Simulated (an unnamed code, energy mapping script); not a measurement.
**Spin model of EuO in the rock-salt structure from collinear orders**

How strongly do the moments of EuO in the rock-salt structure couple under PBEsol+U (3.96 eV)? The plan is to run several orders and fit a Heisenberg model.

Program: the unnamed code. Level of theory: PBEsol with U = 3.96 eV on Eu f, ortho-atomic projectors; plane waves, U on orthogonalised atomic orbitals unless named otherwise, collinear spin, no spin–orbit coupling. Results are calculated unless marked as measured.

Experimental background.

“Epitaxy, stoichiometry, and magnetic properties of Gd-doped EuO films on YSZ (001)” (2009, arxiv:0903.1632) quotes from earlier work for EuO, rock salt (literature value, 300 K): lattice constant a (cubic lattice constant) 5.144 Å [Literature value at room temperature, quoted for substrate matching].

“Growth of EuO single crystals at reduced temperatures” (2016, arxiv:1611.07465) quotes from earlier work for EuO, rock salt (undoped EuO, earlier literature): ordering temperature (Curie temperature of pristine EuO) 69 K [literature value quoted for comparison].

## (1) Set-up

Symmetry: Fm-3m, No. 225, cubic system. The conventional cell has a = 5.085 Å, b = 5.085 Å, c = 5.085 Å, α = 90.00°, β = 90.00°, γ = 90.00°. Eu has 6 O at 2.54 Å nearest. Nearest to O lie 6 Eu at 2.54 Å. rocksalt prototype, lattice guessed from radii. Farther neighbours and most contacts between anions are not listed.

This cell was built for the study (rocksalt prototype, lattice guessed from radii), not taken from an experiment; the compound need not form in this structure.

The cell was relaxed beforehand in the unnamed code under PBEsol with U = 6 eV on Eu f, ortho-atomic projectors, from parallel moments.

The U corrects the self-interaction that lets semilocal functionals spread d and f electrons too far. Its value here is typed, not computed.

## (2) Seed run in the crystal's own cell

A corrected shell can settle in several orbital fillings. One parallel run, with an occupation width a fifth wider than the orders use, therefore is to supply the occupation matrices. All orders start from them.

input.yaml

```yaml
crystal:
  lattice:
    - [0.0, 2.54273306, 2.54273306]
    - [2.54273306, 0.0, 2.54273306]
    - [2.54273306, 2.54273306, 0.0]
  atoms:
    - { symbol: Eu, position: [0.0, 0.0, 0.0], spin: 7.0 }
    - { symbol: O, position: [0.5, 0.5, 0.5] }
magnetization:
  spin_polarized: true
kpoints:
  mp_grid: { grid: [13, 13, 13] }
hamiltonian:
  xc: pbesol
  hubbard:
    sites: [{ species: Eu, l: f, u_eff: 3.96 }]
    projectors: ortho-atomic
scf:
  occupations: { method: fermi_dirac, width: 0.06 }
output:
  eigenvalues: true
```

Launch:

```
$ dft run input.yaml --threads 4 --pin off --max-ram 8192MiB --backend cpu --events-out ev --progress --plain --runs-dir out
```

Numbers of over 12 decimals in the logs are rounded to 6 here.

What it wrote:

```text
Engine: dft, aarch64-unknown-linux-gnu
Pseudopotentials: kind: paw
Pseudopotential: Eu, paw, valence charge 17, recommended cutoff 420 eV (normal), Eu.paw
Pseudopotential: O, paw, valence charge 6, recommended cutoff 420 eV (normal), O.paw
Functional definition: PBEsol
  exchange = pbesol_x
  correlation = pbesol_c
Crystal: 2 atoms, lattice volume = 32.880 Å³
Basis set: ecut = 420 eV, 645 PW (Γ)
Bands: 22, of which v1, the nominal top of the filled ones, is band 12 counted from 1 (11 counted from 0)
Symmetry: 48 space group operations
Space group: Fm-3m (ITA 225), of the structure as read, at distance tolerance 3.2e-5 Å
Magnetic group: BNS 225.116 (UNI 1618), of the structure as read, at distance tolerance 3.2e-5 Å
k-points: 84 of 2197
Non-local potential: Eu, projectors of the file, l = 0: 3, l = 1: 2, l = 2: 2, l = 3: 3
Non-local potential: O, projectors of the file, l = 0: 2, l = 1: 2, l = 2: 1
PAW form: soft (Blöchl's): semilocal exchange-correlation on the pseudo side does not see the compensation charge
PAW frozen core: Eu, regenerated for the run's functional, and the local potential with it (the file was generated under x = pbe(κ = 0.804, μ = 0.219515), c = pbe(β = 0.066725))
PAW frozen core: O, regenerated for the run's functional, and the local potential with it (the file was generated under x = pbe(κ = 0.804, μ = 0.219515), c = pbe(β = 0.066725))
PAW one-centre angular grid: Eu, 590 points (default); XC on 64 Gauss nodes
PAW one-centre angular grid: O, 110 points (default); XC on 64 Gauss nodes
Initial density: superposition of atomic densities (chi_scale 0.1, normalization cell)
Initial wavefunctions: pseudopotential atomic-orbital guess
Functional: x = pbesol(κ = 0.804, μ = 0.123457), c = pbesol(β = 0.046)
SCF iter   1: F=—  HF=-9228.143623 eV  |F-HF|=—  |Δ(HF+E_count)|=         —  Δρ=6.73e-2 (↑6.73e-2 ↓6.71e-2)  dr2=4.95e0  dr2_m=3.81e-1  M=6.882 μB ∫|m|=6.942 μB  β_m=0.30  ethr=3.10e-3  ⟨swp⟩=5.6  Hψ=15753  notcnv=0  defer=66
preconditioner: auto → Kerker (q_TF=auto, 2.571 Å⁻¹)  [metal: Δε(μ)=0.033 eV  Ē_g=16.117 eV  σ=0.060 eV  W_gap=0.14  n_scr=14 (ndim 8)  ℏωp=29.7 eV  f_vac=0.000  D(μ)=0.43/eV (n_scr^D=0)]
spin=Collinear: Kerker preconditioning applied to the charge; magnetization (m = ρ↑ − ρ↓) channel mixes plain (no charge-response kernel on spin).
SCF iter   2: F=—  HF=-9227.404668 eV  |F-HF|=—  |Δ(HF+E_count)|=   7.39e-1  Δρ=3.74e-2 (↑3.74e-2 ↓3.71e-2)  dr2=1.30e0  dr2_m=1.88e-1  M=6.912 μB ∫|m|=7.012 μB  β_m=0.45  ethr=3.10e-3  ⟨swp⟩=2.5  Hψ=7790  notcnv=0
SCF iter   3: F=—  HF=-9227.821105 eV  |F-HF|=—  |Δ(HF+E_count)|=   4.16e-1  Δρ=2.33e-2 (↑2.33e-2 ↓1.49e-2)  dr2=2.68e-1  dr2_m=3.81e-2  M=6.984 μB ∫|m|=7.146 μB  β_m=0.73  ethr=3.10e-3  ⟨swp⟩=2.9  Hψ=6859  notcnv=0
[...]
SCF iter   3: F=—  HF=-9228.093033 eV  |F-HF|=—  |Δ(HF+E_count)|=   4.67e-4  Δρ=2.08e-4 (↑1.86e-4 ↓2.08e-4)  dr2=6.46e-5  dr2_m=2.05e-7  M=7.000 μB ∫|m|=7.215 μB  β_m=0.31  ethr=1.53e-7  ⟨swp⟩=2.5  Hψ=7073  notcnv=0
SCF iter   4: F=—  HF=-9228.093022 eV  |F-HF|=—  |Δ(HF+E_count)|=   1.13e-5  Δρ=1.52e-4 (↑9.72e-5 ↓1.52e-4)  dr2=1.38e-5  dr2_m=2.42e-6  M=7.000 μB ∫|m|=7.215 μB  β_m=0.65  ethr=1.53e-7  ⟨swp⟩=1.5  Hψ=4770  notcnv=0
SCF iter   5: F=—  HF=-9228.093021 eV  |F-HF|=—  |Δ(HF+E_count)|=   1.06e-6  Δρ=1.23e-4 (↑1.23e-4 ↓2.98e-5)  dr2=2.08e-6  dr2_m=1.39e-6  M=7.000 μB ∫|m|=7.216 μB  β_m=0.83  ethr=6.00e-8  ⟨swp⟩=2.1  Hψ=5455  notcnv=0
SCF iter   6: F=—  HF=-9228.093022 eV  |F-HF|=—  |Δ(HF+E_count)|=   1.23e-6  Δρ=4.68e-5 (↑4.20e-5 ↓4.68e-5)  dr2=1.88e-6  dr2_m=1.06e-8  M=7.000 μB ∫|m|=7.216 μB  β_m=0.66  ethr=9.03e-9  ⟨swp⟩=2.5  Hψ=5469  notcnv=0
SCF iter   7: F=-9228.093021 eV  HF=-9228.093021 eV  |F-HF|=5.74e-9  |Δ(HF+E_count)|=   4.10e-7  Δρ=5.38e-6 (↑4.24e-6 ↓5.38e-6)  dr2=4.59e-9  dr2_m=4.90e-9  M=7.000 μB ∫|m|=7.216 μB  ethr=4.35e-10  ⟨swp⟩=2.9  Hψ=12082  notcnv=0
SCF 1 converged in 7 iterations: F = -9228.093021 eV  dr2 = 4.59e-9
[...]
SCF converged after 16 iterations (9 of them in the search for the orbital order of the open f shells)
Magnetization: 7.0000 μB (15.0000 up, 8.0000 down)
Absolute magnetization: 7.2159 μB (∫|ρ↑−ρ↓|, with the PAW one-centre terms)
Spin contamination: 0.0165 ħ² per cell (⟨S²⟩ above its minimum at these occupations)
Per-site moments (μB) at R_I (Å): [(6.698919, 1.048877), (-0.092293, 1.048877)]
Free energy (F): -9228.093021 eV
Harris-Foulkes:  -9228.093021 eV  (|F-HF|=5.74e-9)
Internal energy: -9228.089465 eV  (E = F + TS)
E sigma→0 (E₀):  -9228.091243 eV
Entropy (-TS):   -0.003556 eV (-1.778 meV/atom)
Fermi energy:    13.734660 eV
--- Per-component energies (eV) ---
  E_band       = 66.891001
  E_kinetic    = 528.930568
  E_local      = -1920.652616  (includes V_loc(G=0)·N_el)
  E_nonlocal   = 525.593605
  E_hartree    = 752.346418
  E_xc         = -250.725730
  E_vxc        = -298.449328  (∫ρ·V_xc dr)
  E_hubbard    = 0.300434  (on-site DFT+U / exact-exchange correction)
  E_vhub       = -13.049741  (the Hubbard potential's part of the band-sum identity)
  E_paw        = -6440.171713  (= ΣΔE_a)
  E_vpaw       = -260.176787  (= ΣTr[D̂ρ^β])
  E_aug_tail   = 0.002425  (compensation charges beyond the density's cutoff)
  E_ewald      = -2424.334974
  E_core_change = 0.622119  (= ΣΔE_core)
  E_smearing   = -0.003556  (= −TS)
  E_closure    = 0.000000  (closes the sum)
  Σ components = -9228.093021   (vs F -9228.093021, Δ=0.00e0)
--- Band table (eV; the first three rows and the last of 168) ---
  k-point 0 ↑: bands = [... 8 lower, 12.6655, 13.1346, 13.1346, 13.1346, 13.7246, 13.7246, 13.7246, 14.2293, ... 6 higher]
  k-point 1 ↑: bands = [... 8 lower, 12.6682, 13.1097, 13.1097, 13.1352, 13.6057, 13.6598, 13.6598, 14.5890, ... 6 higher]
  k-point 2 ↑: bands = [... 8 lower, 12.6792, 13.0489, 13.0489, 13.1368, 13.4356, 13.5109, 13.5109, 15.3984, ... 6 higher]
  k-point 83 ↓: bands = [... 8 lower, 16.5984, 17.3583, 20.0428, 21.2788, 21.2996, 21.4042, 21.6346, 21.6713, ... 6 higher]
Occupation matrices written to <dir>
```

It took 4.7 s on 4 threads of Arm Neoverse V2, shared host; peak memory 0.5 GiB; 16 s of CPU time.

Read from the output:

```yaml
final_state: ferromagnetic
electrons_in_the_corrected_shells: 6.894 e
largest_moment: 6.699 μB
```

## (3) Parallel start in cell A (4 atoms)

Each cell gets its own parallel run on the same mesh, so that most of the mesh error cancels in the differences.

input.yaml

```yaml
crystal:
  lattice:
    - [0.0, -2.54273306, -2.54273306]
    - [0.0, 2.54273306, -2.54273306]
    - [5.08546612, 0.0, 0.0]
  atoms:
    - { symbol: Eu, position: [0.5, 0.5, 0.5], spin: 7.0 }
    - { symbol: Eu, position: [0.0, 0.0, 0.0], spin: 7.0 }
    - { symbol: O, position: [0.5, 0.5, 0.0] }
    - { symbol: O, position: [0.0, 0.0, 0.5] }
magnetization:
  spin_polarized: true
kpoints:
  mp_grid: { grid: [11, 11, 8] }
hamiltonian:
  xc: pbesol
  hubbard:
    sites:
      - { species: Eu, l: f, u_eff: 3.96 }
      - { site: 0, l: f, u_eff: 3.96, starting_ns: [{ spin: up, occupation_matrix: eu1_major }, { spin: down, occupation_matrix: eu1_minor }] }
      - { site: 1, l: f, u_eff: 3.96, starting_ns: [{ spin: up, occupation_matrix: eu1_major }, { spin: down, occupation_matrix: eu1_minor }] }
    projectors: ortho-atomic
    occupation_matrices:
      eu1_major:
        matrix:
          - [0.976, 0.0, 0.0, 0.0, 0.0, 0.0, 0.0]
          - [0.0, 0.984, 0.0, 0.0, 0.0, 0.006, 0.0]
          - [0.0, 0.0, 0.984, 0.0, 0.0, 0.0, -0.006]
          - [0.0, 0.0, 0.0, 0.988, 0.0, 0.0, 0.0]
          - [0.0, 0.0, 0.0, 0.0, 0.977, 0.0, 0.0]
          - [0.0, 0.006, 0.0, 0.0, 0.0, 0.981, 0.0]
          - [0.0, 0.0, -0.006, 0.0, 0.0, 0.0, 0.981]
      eu1_minor:
        matrix:
          - [0.006, 0.0, 0.0, 0.0, 0.0, 0.0, 0.0]
          - [0.0, 0.004, 0.0, 0.0, 0.0, -0.002, 0.0]
          - [0.0, 0.0, 0.004, 0.0, 0.0, 0.0, 0.002]
          - [0.0, 0.0, 0.0, 0.002, 0.0, 0.0, 0.0]
          - [0.0, 0.0, 0.0, 0.0, 0.001, 0.0, 0.0]
          - [0.0, -0.002, 0.0, 0.0, 0.0, 0.005, 0.0]
          - [0.0, 0.0, 0.002, 0.0, 0.0, 0.0, 0.005]
scf:
  occupations: { method: fermi_dirac, width: 0.05 }
output:
  eigenvalues: true
```

What it wrote:

```text
Warning: crystal.symmetry: narrowed to the stabiliser of the occupation matrices — unitary ops 32 → 16; lowered by the specified shells (site 0, l: f), (site 1, l: f); largest admitted image defect 4.4e-16, smallest excluded 6.8e-4 — at a rounding scale rather than a splitting's, so precision (not physics) most likely lowered the group: (i) a fixed point transcribed at too few decimals — re-emit the block at full precision (to 7 decimals or more, rounded to nearest) from a symmetrised source (a converged report's `n_mat` / `n_mat_spinor`) (of a frozen-density pass: in the run whose state it reads); [rest of the remark cut]
[...]
Crystal: 4 atoms, lattice volume = 65.760 Å³
Basis set: ecut = 420 eV, 1281 PW (Γ)
Bands: 36, of which v1, the nominal top of the filled ones, is band 23 counted from 1 (22 counted from 0)
Symmetry: 16 space group operations
k-points: 180 of 968
[...]
Starting moments: Σ|m| = 14 μB on 2 of 4 sites
[...]
SCF iter   1: F=—  HF=-18454.023177 eV  |F-HF|=—  |Δ(HF+E_count)|=         —  Δρ=3.52e-1 (↑3.52e-1 ↓2.78e-1)  dr2=1.21e1  dr2_m=5.78e1  M=14.000 μB ∫|m|=14.427 μB  β_m=1.00  ethr=3.10e-3  ⟨swp⟩=5.4  Hψ=48099  notcnv=0
[...]
spin=Collinear: Resta preconditioning applied to the charge; magnetization (m = ρ↑ − ρ↓) channel mixes plain (no charge-response kernel on spin).
SCF iter   2: F=—  HF=-18438.831608 eV  |F-HF|=—  |Δ(HF+E_count)|=    1.52e1  Δρ=5.86e-2 (↑5.86e-2 ↓3.25e-2)  dr2=2.35e0  dr2_m=8.81e-1  M=14.000 μB ∫|m|=14.383 μB  β_m=1.00  ethr=3.10e-3  ⟨swp⟩=3.0  Hψ=35160  notcnv=0  defer=706
[...]
SCF iter   9: F=—  HF=-18456.045092 eV  |F-HF|=—  |Δ(HF+E_count)|=   1.39e-1  Δρ=4.16e-3 (↑4.16e-3 ↓3.76e-3)  dr2=1.31e-4  dr2_m=9.45e-3  M=14.000 μB ∫|m|=14.415 μB  β_m=0.30  ethr=2.03e-7  ⟨swp⟩=3.1  Hψ=30290  notcnv=0  defer=742
[...]
spin-set hold released at iteration 9 (site moments contracting): the magnetisation degrees of freedom join the quasi-Newton model from the next iteration; the mixer history was flushed
SCF iter  10: F=—  HF=-18456.113863 eV  |F-HF|=—  |Δ(HF+E_count)|=   6.88e-2  Δρ=3.06e-3 (↑2.83e-3 ↓3.06e-3)  dr2=3.30e-5  dr2_m=5.21e-3  M=14.000 μB ∫|m|=14.418 μB  β_m=0.65  ethr=2.03e-7  ⟨swp⟩=3.1  Hψ=24085  notcnv=0  defer=742
[...]
SCF iter  16: F=-18456.184738 eV  HF=-18456.184738 eV  |F-HF|=2.69e-9  |Δ(HF+E_count)|=   3.16e-8  Δρ=5.11e-6 (↑5.11e-6 ↓4.32e-6)  dr2=5.44e-9  dr2_m=1.18e-8  M=14.000 μB ∫|m|=14.432 μB  ethr=2.17e-10  ⟨swp⟩=10.5  Hψ=51920  notcnv=0
SCF 1 converged in 16 iterations: F = -18456.184738 eV  dr2 = 5.44e-9
[...]
SCF converged after 16 iterations
Magnetization: 14.0000 μB (30.0000 up, 16.0000 down)
Absolute magnetization: 14.4320 μB (∫|ρ↑−ρ↓|, with the PAW one-centre terms)
[...]
Per-site moments (μB) at R_I (Å): [(6.699308, 1.048877), (6.699308, 1.048877), (-0.092335, 1.048877), (-0.092335, 1.048877)]
Free energy (F): -18456.184738 eV
[...]
Internal energy: -18456.180261 eV  (E = F + TS)
E sigma→0 (E₀):  -18456.182500 eV
Entropy (-TS):   -0.004477 eV (-1.119 meV/atom)
Fermi energy:    13.720105 eV
[...]
--- Specified on-site occupations, and those of the state reported ---
  electrons in the specified blocks: 13.7960 specified, 13.7898 found
  site 0 (l=f) ↓: largest change of an orbital's occupation 0.0009; electrons 0.0270 specified, 0.0244 found; spectral distance 0.0013
[...]
site 1 (l=f) ↑: largest change of an orbital's occupation 0.0004; electrons 6.8710 specified, 6.8705 found; spectral distance 0.0006
[...]
--- Band table (eV; the first three rows and the last of 360) ---
  k-point 0 ↑: bands = [... 19 lower, 13.0066, 13.0066, 13.0632, 13.1022, 13.1376, 13.1381, 13.1381, 13.5336, ... 9 higher]
  k-point 1 ↑: bands = [... 19 lower, 12.9926, 13.0026, 13.0026, 13.1218, 13.1218, 13.1260, 13.3130, 13.5329, ... 9 higher]
  k-point 2 ↑: bands = [... 19 lower, 12.9946, 12.9946, 13.0104, 13.0805, 13.0805, 13.0936, 13.4230, 13.5321, ... 9 higher]
  k-point 179 ↓: bands = [... 19 lower, 17.0111, 20.0775, 20.0775, 21.2691, 21.2691, 21.2775, 21.2775, 21.4203, ... 9 higher]
Occupation matrices written to <dir>
```

Wall time 20 s (4 threads); peak memory 0.94 GiB; 72 s of CPU time.

Spin moment in the sphere by atom:

```tsv
atom	spin moment in the sphere (μB)
Eu1	6.70
Eu2	6.70
O3	-0.09
O4	-0.09
```

The run ends ferromagnetic.

## (4) Order 2: compensated +−, cell A of 4 atoms

This order reverses 8 of the 12 neighbours at 3.60 Å, 0 of the 6 neighbours at 5.08 Å and 16 of the 24 neighbours at 6.23 Å, counted for an average magnetic atom.

input.yaml: that of step 3 with these lines changed.

```diff
@@ -7,3 +7,3 @@
     - { symbol: Eu, position: [0.5, 0.5, 0.5], spin: 7.0 }
-    - { symbol: Eu, position: [0.0, 0.0, 0.0], spin: 7.0 }
+    - { symbol: Eu, position: [0.0, 0.0, 0.0], spin: -7.0 }
     - { symbol: O, position: [0.5, 0.5, 0.0] }
@@ -20,3 +20,3 @@
       - { site: 0, l: f, u_eff: 3.96, starting_ns: [{ spin: up, occupation_matrix: eu1_major }, { spin: down, occupation_matrix: eu1_minor }] }
-      - { site: 1, l: f, u_eff: 3.96, starting_ns: [{ spin: up, occupation_matrix: eu1_major }, { spin: down, occupation_matrix: eu1_minor }] }
+      - { site: 1, l: f, u_eff: 3.96, starting_ns: [{ spin: up, occupation_matrix: eu1_minor }, { spin: down, occupation_matrix: eu1_major }] }
     projectors: ortho-atomic
```

What it wrote:

```text
[...]
Crystal: 4 atoms, lattice volume = 65.760 Å³
Basis set: ecut = 420 eV, 1281 PW (Γ)
Bands: 36, of which v1, the nominal top of the filled ones, is band 23 counted from 1 (22 counted from 0)
Symmetry: 8 space group operations
k-points: 180 of 968
[...]
Starting moments: Σ|m| = 14 μB on 2 of 4 sites
[...]
the translation (0.5, 0.5, 0.5) carries every atom to within crystal.symmetry.tolerance of an atom of its element with the starting moment reversed, but both spin channels are solved: the dense FFT box has an odd point count along it
SCF iter   1: F=—  HF=-18454.368605 eV  |F-HF|=—  |Δ(HF+E_count)|=         —  Δρ=3.19e-1 (↑3.19e-1 ↓3.19e-1)  dr2=1.23e1  dr2_m=5.84e1  M=-0.000 μB ∫|m|=14.111 μB  β_m=1.00  ethr=3.10e-3  ⟨swp⟩=5.0  Hψ=44241  notcnv=0  defer=254
[...]
SCF iter  16: F=-18456.106027 eV  HF=-18456.106027 eV  |F-HF|=1.82e-8  |Δ(HF+E_count)|=   8.45e-6  Δρ=6.20e-6 (↑6.20e-6 ↓5.96e-6)  dr2=3.81e-8  dr2_m=1.04e-8  M=0.000 μB ∫|m|=13.927 μB  ethr=2.17e-10  ⟨swp⟩=13.3  Hψ=85510  notcnv=0
SCF 1 converged in 16 iterations: F = -18456.106027 eV  dr2 = 3.81e-8
[...]
SCF converged after 16 iterations
Magnetization: 0.0000 μB (23.0000 up, 23.0000 down)
Absolute magnetization: 13.9282 μB (∫|ρ↑−ρ↓|, with the PAW one-centre terms)
[...]
Per-site moments (μB) at R_I (Å): [(6.674651, 1.048877), (-6.674645, 1.048877), (0.033045, 1.048877), (-0.033043, 1.048877)]
Free energy (F): -18456.106027 eV
[...]
Internal energy: -18456.102206 eV  (E = F + TS)
E sigma→0 (E₀):  -18456.104117 eV
Entropy (-TS):   -0.003821 eV (-0.955 meV/atom)
Fermi energy:    13.701315 eV
[...]
--- Specified on-site occupations, and those of the state reported ---
  electrons in the specified blocks: 13.7960 specified, 13.8186 found
[...]
--- Band table (eV; the first three rows and the last of 360) ---
  k-point 0 ↑: bands = [... 19 lower, 13.2088, 13.4408, 13.4865, 13.6566, 13.6566, 14.6596, 16.6358, 16.6358, ... 9 higher]
  k-point 1 ↑: bands = [... 19 lower, 13.1899, 13.3792, 13.5775, 13.6499, 13.6499, 14.9247, 16.5458, 16.8270, ... 9 higher]
  k-point 2 ↑: bands = [... 19 lower, 13.1474, 13.2939, 13.6366, 13.6366, 13.8115, 15.4728, 16.0909, 17.3547, ... 9 higher]
  k-point 179 ↓: bands = [... 19 lower, 13.1091, 13.1888, 13.2036, 13.2228, 16.2188, 16.2669, 17.1107, 17.1408, ... 9 higher]
Occupation matrices written to <dir>
```

It took 18 s on 4 threads; peak memory 0.98 GiB.

Spin moment in the sphere by atom:

```tsv
atom	spin moment in the sphere (μB)
Eu1	6.67
Eu2	-6.67
O3	0.03
O4	-0.03
```

The run ends antiferromagnetic, 39.19 meV a magnetic atom above the parallel order of its cell (energies taken at zero occupation width, not the printed F).

## (5) Order 3: parallel, cell B of 4 atoms

The parallel order again, as the reference for this cell.

This run holds the same structure in another cell (c 5.085 → 6.228 Å, α 90.0 → 73.2°, β 90.0 → 73.2°, γ 90.0 → 60.0°).

input.yaml: that of step 4 with these lines changed.

```diff
@@ -3,9 +3,9 @@
     - [0.0, -2.54273306, -2.54273306]
-    - [0.0, 2.54273306, -2.54273306]
-    - [5.08546612, 0.0, 0.0]
+    - [-2.54273306, 0.0, -2.54273306]
+    - [2.54273306, 2.54273306, -5.08546612]
   atoms:
     - { symbol: Eu, position: [0.5, 0.5, 0.5], spin: 7.0 }
-    - { symbol: Eu, position: [0.0, 0.0, 0.0], spin: -7.0 }
-    - { symbol: O, position: [0.5, 0.5, 0.0] }
-    - { symbol: O, position: [0.0, 0.0, 0.5] }
+    - { symbol: Eu, position: [0.0, 0.0, 0.0], spin: 7.0 }
+    - { symbol: O, position: [0.75, 0.75, 0.75] }
+    - { symbol: O, position: [0.25, 0.25, 0.25] }
 magnetization:
@@ -13,3 +13,3 @@
 kpoints:
-  mp_grid: { grid: [11, 11, 8] }
+  mp_grid: { grid: [13, 13, 13] }
 hamiltonian:
@@ -20,3 +20,3 @@
       - { site: 0, l: f, u_eff: 3.96, starting_ns: [{ spin: up, occupation_matrix: eu1_major }, { spin: down, occupation_matrix: eu1_minor }] }
-      - { site: 1, l: f, u_eff: 3.96, starting_ns: [{ spin: up, occupation_matrix: eu1_minor }, { spin: down, occupation_matrix: eu1_major }] }
+      - { site: 1, l: f, u_eff: 3.96, starting_ns: [{ spin: up, occupation_matrix: eu1_major }, { spin: down, occupation_matrix: eu1_minor }] }
     projectors: ortho-atomic
```

What it wrote:

```text
[...]
Crystal: 4 atoms, lattice volume = 65.760 Å³
Basis set: ecut = 420 eV, 1273 PW (Γ)
Bands: 36, of which v1, the nominal top of the filled ones, is band 23 counted from 1 (22 counted from 0)
Symmetry: 8 space group operations
k-points: 595 of 2197
[...]
Starting moments: Σ|m| = 14 μB on 2 of 4 sites
[...]
k-point 1 ↑: bands = [... 19 lower, 12.8490, 13.1292, 13.1292, 13.1309, 13.1309, 13.1379, 13.1425, 13.1479, ... 9 higher]
  k-point 2 ↑: bands = [... 19 lower, 12.8580, 13.1125, 13.1125, 13.1384, 13.1422, 13.1422, 13.1473, 13.1475, ... 9 higher]
  k-point 594 ↓: bands = [... 19 lower, 18.7143, 20.2950, 20.4720, 20.7487, 20.9153, 21.2186, 21.2297, 21.2551, ... 9 higher]
Occupation matrices written to <dir>
[key lines of the parts left out:]
SCF converged after 16 iterations
Magnetization: 14.0000 μB (30.0000 up, 16.0000 down)
Free energy (F): -18456.184919 eV
Fermi energy:    13.718271 eV
```

Run time: 65 s. Hardware: 4 threads; peak memory 2.3 GiB; 4 min of CPU time.

The run ends ferromagnetic. For each magnetic atom its energy differs from the parallel run of the first cell by -0.07 meV, an error that one common reference would have brought in.

(Part 1 of 2 ends here.)

[Logs and program files are shortened in this print: banners, set-up blocks, solver, clock and traceback lines can be left out without a mark of their own.]

[Logs are printed without paths, hosts, clocks, repeated set-up lines and the standing remarks that a program may print on its own settings, such as how far it seeks lower states.]

[Hosts, paths, dates, database ids (printed as entryN), source tags and the programs' standing remarks are cut or masked in the printed files.]

[Where a cell is said to come from a database of computed structures, the database is the Materials Project.]
